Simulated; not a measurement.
## CrClO: which magnetic order is lowest

Wanted: the moments of CrClO and the energy of each order that was tried.

Method: PBE with U = 3.5 eV on Cr d; plane-wave spin-polarised DFT, collinear, PAW, self-consistent single point; PAW set soft_1.

## Step 1: Starting point

It takes space group Pmmn (No. 59, orthorhombic). The conventional cell has a = 3.190 Å, b = 3.867 Å, c = 7.952 Å, α = 90.00°, β = 90.00°, γ = 90.00°. Nearest to Cr lie 4 O at 1.98 to 2.03 Å and 2 Cl at 2.32 Å. Cl has 2 Cr at 2.32 Å nearest. O has 4 Cr at 1.98 to 2.03 Å nearest. Farther neighbours and most contacts between anions are not listed.

## Step 2: Start 1: ferro ++

The first start has every moment pointing the same way.

Contents of input.yaml:

```yaml
crystal:
  lattice:
    - [3.19007562, 0.0, 0.0]
    - [0.0, 3.86656054, 0.0]
    - [0.0, 0.0, 7.95246044]
  atoms:
    - { symbol: Cr, position: [0.0, 0.0, 0.10604032], spin: 3.0 }
    - { symbol: Cr, position: [0.5, 0.5, 0.89395968], spin: 3.0 }
    - { symbol: Cl, position: [0.0, 0.5, 0.68142194] }
    - { symbol: Cl, position: [0.5, 0.0, 0.31857806] }
    - { symbol: O, position: [0.5, 0.0, 0.9478179] }
    - { symbol: O, position: [0.0, 0.5, 0.0521821] }
magnetization:
  spin_polarized: true
kpoints:
  mp_grid: { grid: [8, 6, 4] }
hamiltonian:
  xc: pbe
  hubbard:
    sites: [{ species: Cr, l: d, u_eff: 3.5 }]
    projectors: ortho-atomic
  pseudopotentials: { kind: paw, paw: { folder: soft_1 } }
scf:
  occupations: { method: fermi_dirac, width: 0.05 }
checkpoint:
  write: ground.run
  compress: false
  write_wavefunctions: false
  write_every: 100000
output:
  write_density: true
  write_potential: true
  elf: true
  volumetric_format: npy
```

Started as:

```sh
> dft run input.yaml --threads 4 --pin off --max-ram 15360MiB --backend cpu --events-out ev --progress --plain --runs-dir out
```

Numbers of over 12 decimals in the logs are rounded to 6 here.

What it wrote:

```text
Engine: dft, x86_64-unknown-linux-gnu
Pseudopotentials: kind: paw
Pseudopotential: Cr, paw, valence charge 14, recommended cutoff 420 eV (normal), soft_1/Cr.paw
Pseudopotential: Cl, paw, valence charge 7, recommended cutoff 420 eV (normal), soft_1/Cl.paw
Pseudopotential: O, paw, valence charge 6, recommended cutoff 420 eV (normal), soft_1/O.paw
Functional definition: PBE
  parameter kappa = 0.804
  parameter beta = 0.066725
  exchange = pbe_x(kappa = kappa, mu = beta*pi^2/3)
  correlation = pbe_c(beta = beta)
Crystal: 6 atoms, lattice volume = 98.091 Å³
Basis set: ecut = 420 eV, 1949 PW (Γ)
Bands: 36, of which v1, the nominal top of the filled ones, is band 27 counted from 1 (26 counted from 0)
Symmetry: 8 space group operations
Space group: Pmmn (ITA 59), of the structure as read, at distance tolerance 4.6e-5 Å
Magnetic group: BNS 59.405 (UNI 503), of the structure as read, at distance tolerance 4.6e-5 Å
k-points: 60 of 192
Non-local potential: Cr, projectors of the file, l = 0: 3, l = 1: 2, l = 2: 3, l = 3: 1
Non-local potential: Cl, projectors of the file, l = 0: 2, l = 1: 2, l = 2: 1
Non-local potential: O, projectors of the file, l = 0: 2, l = 1: 2, l = 2: 1
PAW form: soft (Blöchl's): semilocal exchange-correlation on the pseudo side does not see the compensation charge
PAW one-centre angular grid: Cr, 590 points (default); XC on 64 Gauss nodes
PAW one-centre angular grid: Cl, 110 points (default); XC on 64 Gauss nodes
PAW one-centre angular grid: O, 110 points (default); XC on 64 Gauss nodes
Initial density: superposition of atomic densities (chi_scale 0.1, normalization cell, long waves kept (reshape's long-wave potential 0.72 eV rms))
Starting moments: Σ|m| = 6 μB on 2 of 6 sites
Initial wavefunctions: pseudopotential atomic-orbital guess
Functional: x = pbe(κ = 0.804, μ = 0.219515), c = pbe(β = 0.066725)
SCF iter   1: F=—  HF=-10051.037651 eV  |F-HF|=—  |Δ(HF+E_count)|=         —  Δρ=8.17e-2 (↑8.17e-2 ↓4.20e-2)  dr2=4.38e1  dr2_m=8.48e-1  M=6.000 μB ∫|m|=8.132 μB  β_m=1.00  ethr=3.10e-3  ⟨swp⟩=7.0  Hψ=18410  notcnv=0
preconditioner: auto → Kerker (q_TF=auto, 2.470 Å⁻¹)  [metal: Δε(μ)=0.050 eV  Ē_g=10.022 eV  σ=0.050 eV  W_gap=0.24  n_scr=22 (ndim 8)  ℏωp=23.1 eV  f_vac=0.118  D(μ)=0.89/eV (n_scr^D=2)]
spin=Collinear: Kerker preconditioning applied to the charge; magnetization (m = ρ↑ − ρ↓) channel mixes plain (no charge-response kernel on spin).
SCF iter   2: F=—  HF=-10049.248301 eV  |F-HF|=—  |Δ(HF+E_count)|=    1.79e0  Δρ=3.22e-2 (↑3.22e-2 ↓2.34e-2)  dr2=6.63e0  dr2_m=2.60e-1  M=6.000 μB ∫|m|=7.379 μB  β_m=0.30  ethr=3.10e-3  ⟨swp⟩=3.6  Hψ=10313  notcnv=0  defer=114
SCF iter   3: F=—  HF=-10049.517818 eV  |F-HF|=—  |Δ(HF+E_count)|=   2.70e-1  Δρ=2.47e-2 (↑2.47e-2 ↓1.59e-2)  dr2=3.48e0  dr2_m=1.78e-1  M=6.000 μB ∫|m|=7.233 μB  β_m=0.30  ethr=3.10e-3  ⟨swp⟩=2.4  Hψ=6637  notcnv=0  defer=116
SCF iter   4: F=—  HF=-10049.516456 eV  |F-HF|=—  |Δ(HF+E_count)|=   1.36e-3  Δρ=1.56e-2 (↑1.56e-2 ↓1.22e-2)  dr2=1.04e0  dr2_m=9.84e-2  M=6.000 μB ∫|m|=7.136 μB  β_m=0.30  ethr=3.10e-3  ⟨swp⟩=2.9  Hψ=7074  notcnv=0  defer=125
SCF iter   5: F=—  HF=-10049.535139 eV  |F-HF|=—  |Δ(HF+E_count)|=   1.87e-2  Δρ=1.50e-2 (↑1.50e-2 ↓1.16e-2)  dr2=3.53e-1  dr2_m=9.60e-2  M=6.000 μB ∫|m|=6.944 μB  β_m=0.30  ethr=1.92e-3  ⟨swp⟩=3.5  Hψ=7974  notcnv=0  defer=133
SCF iter   6: F=—  HF=-10049.644765 eV  |F-HF|=—  |Δ(HF+E_count)|=   1.10e-1  Δρ=9.39e-3 (↑9.18e-3 ↓9.39e-3)  dr2=1.34e-1  dr2_m=4.86e-2  M=6.000 μB ∫|m|=6.895 μB  β_m=0.30  ethr=6.55e-4  ⟨swp⟩=2.9  Hψ=6784  notcnv=0  defer=142
SCF iter   7: F=—  HF=-10049.762433 eV  |F-HF|=—  |Δ(HF+E_count)|=   1.18e-1  Δρ=7.87e-3 (↑4.35e-3 ↓7.87e-3)  dr2=7.46e-2  dr2_m=2.48e-2  M=6.000 μB ∫|m|=6.862 μB  β_m=0.30  ethr=2.48e-4  ⟨swp⟩=2.4  Hψ=7552  notcnv=0  defer=157
SCF iter   8: F=—  HF=-10049.810370 eV  |F-HF|=—  |Δ(HF+E_count)|=   4.79e-2  Δρ=5.39e-3 (↑5.06e-3 ↓5.39e-3)  dr2=1.62e-2  dr2_m=2.17e-2  M=6.000 μB ∫|m|=6.785 μB  β_m=0.30  ethr=1.38e-4  ⟨swp⟩=2.0  Hψ=5210  notcnv=0  defer=159
Mixer restart at iter 8: flushing history
spin-set hold released at iteration 8 (site moments contracting): the magnetisation degrees of freedom join the quasi-Newton model from the next iteration; the mixer history was flushed
SCF iter   9: F=—  HF=-10049.846062 eV  |F-HF|=—  |Δ(HF+E_count)|=   3.57e-2  Δρ=4.69e-3 (↑4.69e-3 ↓4.07e-3)  dr2=1.02e-2  dr2_m=1.55e-2  M=6.000 μB ∫|m|=6.737 μB  β_m=0.59  ethr=3.00e-5  ⟨swp⟩=1.6  Hψ=4764  notcnv=0  defer=159
SCF iter  10: F=—  HF=-10049.905864 eV  |F-HF|=—  |Δ(HF+E_count)|=   5.98e-2  Δρ=2.22e-3 (↑9.39e-4 ↓2.22e-3)  dr2=4.55e-3  dr2_m=1.28e-3  M=6.000 μB ∫|m|=6.574 μB  β_m=0.65  ethr=1.88e-5  ⟨swp⟩=2.2  Hψ=8321  notcnv=0  defer=163
SCF iter  11: F=—  HF=-10049.907866 eV  |F-HF|=—  |Δ(HF+E_count)|=   2.00e-3  Δρ=1.62e-3 (↑1.62e-3 ↓5.00e-4)  dr2=2.27e-3  dr2_m=8.97e-4  M=6.000 μB ∫|m|=6.532 μB  β_m=0.73  ethr=8.43e-6  ⟨swp⟩=2.5  Hψ=8204  notcnv=0  defer=171
SCF iter  12: F=—  HF=-10049.908627 eV  |F-HF|=—  |Δ(HF+E_count)|=   7.61e-4  Δρ=4.92e-4 (↑4.92e-4 ↓3.81e-4)  dr2=4.46e-4  dr2_m=1.41e-4  M=6.000 μB ∫|m|=6.511 μB  β_m=0.87  ethr=4.21e-6  ⟨swp⟩=2.2  Hψ=5950  notcnv=0  defer=171
SCF iter  13: F=—  HF=-10049.908905 eV  |F-HF|=—  |Δ(HF+E_count)|=   2.78e-4  Δρ=1.38e-4 (↑1.38e-4 ↓1.19e-4)  dr2=2.37e-4  dr2_m=4.55e-6  M=6.000 μB ∫|m|=6.497 μB  β_m=0.88  ethr=8.25e-7  ⟨swp⟩=2.0  Hψ=6083  notcnv=0  defer=171
SCF iter  14: F=—  HF=-10049.908924 eV  |F-HF|=—  |Δ(HF+E_count)|=   1.92e-5  Δρ=6.71e-5 (↑6.61e-5 ↓6.71e-5)  dr2=7.64e-5  dr2_m=2.91e-8  M=6.000 μB ∫|m|=6.492 μB  β_m=0.94  ethr=4.38e-7  ⟨swp⟩=2.2  Hψ=5774  notcnv=0  defer=171
SCF iter  15: F=—  HF=-10049.908919 eV  |F-HF|=—  |Δ(HF+E_count)|=   5.40e-6  Δρ=3.22e-5 (↑2.74e-5 ↓3.22e-5)  dr2=1.12e-5  dr2_m=2.90e-7  M=6.000 μB ∫|m|=6.492 μB  β_m=0.96  ethr=1.42e-7  ⟨swp⟩=2.0  Hψ=5802  notcnv=0  defer=171
SCF iter  16: F=—  HF=-10049.908918 eV  |F-HF|=—  |Δ(HF+E_count)|=   1.40e-6  Δρ=8.96e-6 (↑8.96e-6 ↓7.97e-6)  dr2=7.67e-7  dr2_m=4.91e-9  M=6.000 μB ∫|m|=6.492 μB  β_m=0.98  ethr=2.07e-8  ⟨swp⟩=2.1  Hψ=5357  notcnv=0  defer=171
SCF iter  17: F=—  HF=-10049.908918 eV  |F-HF|=—  |Δ(HF+E_count)|=   4.91e-8  Δρ=4.35e-6 (↑4.10e-6 ↓4.35e-6)  dr2=1.42e-7  dr2_m=3.24e-10  M=6.000 μB ∫|m|=6.492 μB  β_m=0.99  ethr=1.42e-9  ⟨swp⟩=2.3  Hψ=5731  notcnv=0  defer=171
SCF iter  18: F=-10049.908918 eV  HF=-10049.908918 eV  |F-HF|=1.60e-9  |Δ(HF+E_count)|=   2.84e-8  Δρ=2.32e-6 (↑2.32e-6 ↓1.42e-6)  dr2=1.74e-8  dr2_m=4.97e-10  M=6.000 μB ∫|m|=6.492 μB  ethr=1.85e-10  ⟨swp⟩=9.2  Hψ=12958  notcnv=0
SCF 1 converged in 18 iterations: F = -10049.908918 eV  dr2 = 1.74e-8
  greatest PAW one-centre occupation: 1.000 electrons in one spin orbital (limit 2), on the Cr atom at site 1 (counted from 0), in its partial waves of l = 0
SCF converged after 18 iterations
Magnetization: 6.0000 μB (30.0000 up, 24.0000 down)
Absolute magnetization: 6.4920 μB (∫|ρ↑−ρ↓|, with the PAW one-centre terms)
Spin contamination: 0.0826 ħ² per cell (⟨S²⟩ above its minimum at these occupations)
Per-site moments (μB) at R_I (Å): [(2.489230, 0.816814), (2.489230, 0.816814), (-0.030330, 0.958645), (-0.030330, 0.958645), (-0.054151, 0.816814), (-0.054151, 0.816814)]
Free energy (F): -10049.908918 eV
Harris-Foulkes:  -10049.908918 eV  (|F-HF|=1.60e-9)
Internal energy: -10049.908918 eV  (E = F + TS)
E sigma→0 (E₀):  -10049.908918 eV
Fermi energy:    6.785691 eV
--- Per-component energies (eV) ---
  E_band       = -700.464793
  E_kinetic    = 1239.659755
  E_local      = -8109.428478  (includes V_loc(G=0)·N_el)
  E_nonlocal   = 260.373344
  E_hartree    = 3629.436506
  E_xc         = -587.156503
  E_vxc        = -706.849306  (∫ρ·V_xc dr)
  E_hubbard    = 3.808831  (on-site DFT+U / exact-exchange correction)
  E_vhub       = -7.803712  (the Hubbard potential's part of the band-sum identity)
  E_paw        = -4084.661023  (= ΣΔE_a)
  E_vpaw       = -635.291789  (= ΣTr[D̂ρ^β])
  E_aug_tail   = 0.003485  (compensation charges beyond the density's cutoff)
  E_ewald      = -2401.944835
  E_smearing   = -0.000000  (= −TS)
  E_closure    = -0.000000  (closes the sum)
  Σ components = -10049.908918   (vs F -10049.908918, Δ=0.00e0)
--- Band table (eV; the first three rows and the last of 120) ---
  k-point 0 ↑: bands = [... 23 lower, 3.7976, 3.8052, 3.9840, 4.7665, 4.8620, 5.5461, 5.8222, 7.8904, ... 5 higher]
  k-point 1 ↑: bands = [... 23 lower, 3.7820, 3.8250, 4.0203, 4.7316, 4.8262, 5.4491, 5.9084, 7.8484, ... 5 higher]
  k-point 2 ↑: bands = [... 23 lower, 3.7519, 3.8257, 4.0601, 4.6932, 4.7937, 5.3786, 5.9680, 7.8141, ... 5 higher]
  k-point 59 ↓: bands = [... 23 lower, 4.0753, 9.6959, 9.6959, 10.0664, 10.0664, 10.4357, 10.4357, 10.4427, ... 5 higher]
Occupation matrices written to <dir>
```

Wall time 11 s (4 threads of Intel Xeon Platinum 8375C at 2.90GHz (Ice Lake), shared host); peak memory 0.73 GiB.

The column dr2 measures how far the density is from self-consistency, as an energy; F and HF (Harris–Foulkes) agree once it is small.

Site moment by atom:

```
atom  site moment (μB)
 Cr1              2.49
 Cr2              2.49
 Cl3             -0.03
 Cl4             -0.03
  O5             -0.05
  O6             -0.05
```

The run ends ferromagnetic, with moments up to 2.49 μB.

Spin density in the ac plane at fractional y = 0.000, with atoms of Cr and Cl and O within 0.2 Å of it.

Ten even steps from '_' (-0.1 e/Å³) to '@' (4.2 e/Å³), each cell a mean:
```
________________________________
________________________________
________________________________
________________________________
________________________________
________________________________
________________________________
________________________________
________________________________
________________________________
________________________________
________________________________
________________________________
________________________________
________________________________
________________________________
________________________________
________________________________
________________________________
--::__________________________::
%%**--..__________________..--**
@@##==..__________________..==##
==--..______________________..--
....__________________________..
```
Columns run along a (3.2 Å), rows up along c (8.0 Å). Atoms in or near the plane, at fractional coordinates: Cr at (0.00, 0.11), Cl at (0.50, 0.32), O at (0.50, 0.95).

Valence density in the ac plane at fractional y = 0.000, with atoms of Cr and Cl and O within 0.2 Å of it. It is the smooth field of the valence electrons, not physical close to the nuclei.

Ten steps, logarithmic in the rise over the least value, from '_' (0 e/Å³) to '@' (20 e/Å³), each cell a mean:
```
......::--==**######**==--::....
____....--==**######**==--....__
______..::--==++**++==--::..____
________....::::::::::....______
______________......____________
________________________________
________________________________
________________________________
________________________________
________________________________
________________________________
________________________________
__________..............________
______....::----------::....____
____....::--==========--::....__
__....::--======--======--::....
......::--======--======--::....
......::--==============--::....
----::::::--------------::::::--
##**++--::::::::::::::::::--++**
@@@@##++--::..........::--++##@@
@@@@%%**--::..........::--**%%@@
%%##**==--::----------::--==**##
====--::----==++**++==----::--==
```
Columns run along a (3.2 Å), rows up along c (8.0 Å). Atoms in or near the plane, at fractional coordinates: Cr at (0.00, 0.11), Cl at (0.50, 0.32), O at (0.50, 0.95).

ELF in the ac plane at fractional y = 0.000, with atoms of Cr and Cl and O within 0.2 Å of it. It is the smooth field of the valence electrons, not physical close to the nuclei.

Ten even steps from '_' (0.00) to '@' (0.90), each cell a mean:
```
......==%%@@%%++--++%%@@%%==....
____::++%%%%%%**==**%%%%%%++::__
____..--**%%%%%%%%%%%%%%**--..__
______..--++####%%####++--..____
__________..::--==--::..________
________________________________
________________________________
________________________________
________________________________
________________________________
________________________________
__________::--======--::________
______::++##%%%%%%%%%%##++::____
____::++%%@@@@@@@@@@@@@@%%++::__
__..==##@@@@@@@@@@@@@@@@@@##==..
__..++%%@@@@##++--++##@@@@%%++..
..::++%%@@@@##==::==##@@@@%%++::
....--##@@@@%%##**##%%@@@@##--..
::::..::++%%%%%%%%%%%%%%++::..::
**++--....--++******++--....--++
@@%%**==::..............::==**%%
@@@@##++::....::::::....::++##@@
##**==::..--++######++--..::==**
==--....==%%@@%%%%%%@@%%==....--
```
Columns run along a (3.2 Å), rows up along c (8.0 Å). Atoms in or near the plane, at fractional coordinates: Cr at (0.00, 0.11), Cl at (0.50, 0.32), O at (0.50, 0.95).

(Part 1 of 2 ends here.)

[Logs and program files are shortened in this print: banners, set-up blocks, solver, clock and traceback lines can be left out without a mark of their own.]

[Logs are printed without paths, hosts, clocks, repeated set-up lines and the standing remarks that a program may print on its own settings, such as how far it seeks lower states.]

[Hosts, paths, dates, database ids (printed as entryN), source tags and the programs' standing remarks are cut or masked in the printed files.]

[Where a cell is said to come from a database of computed structures, the database is the Materials Project.]
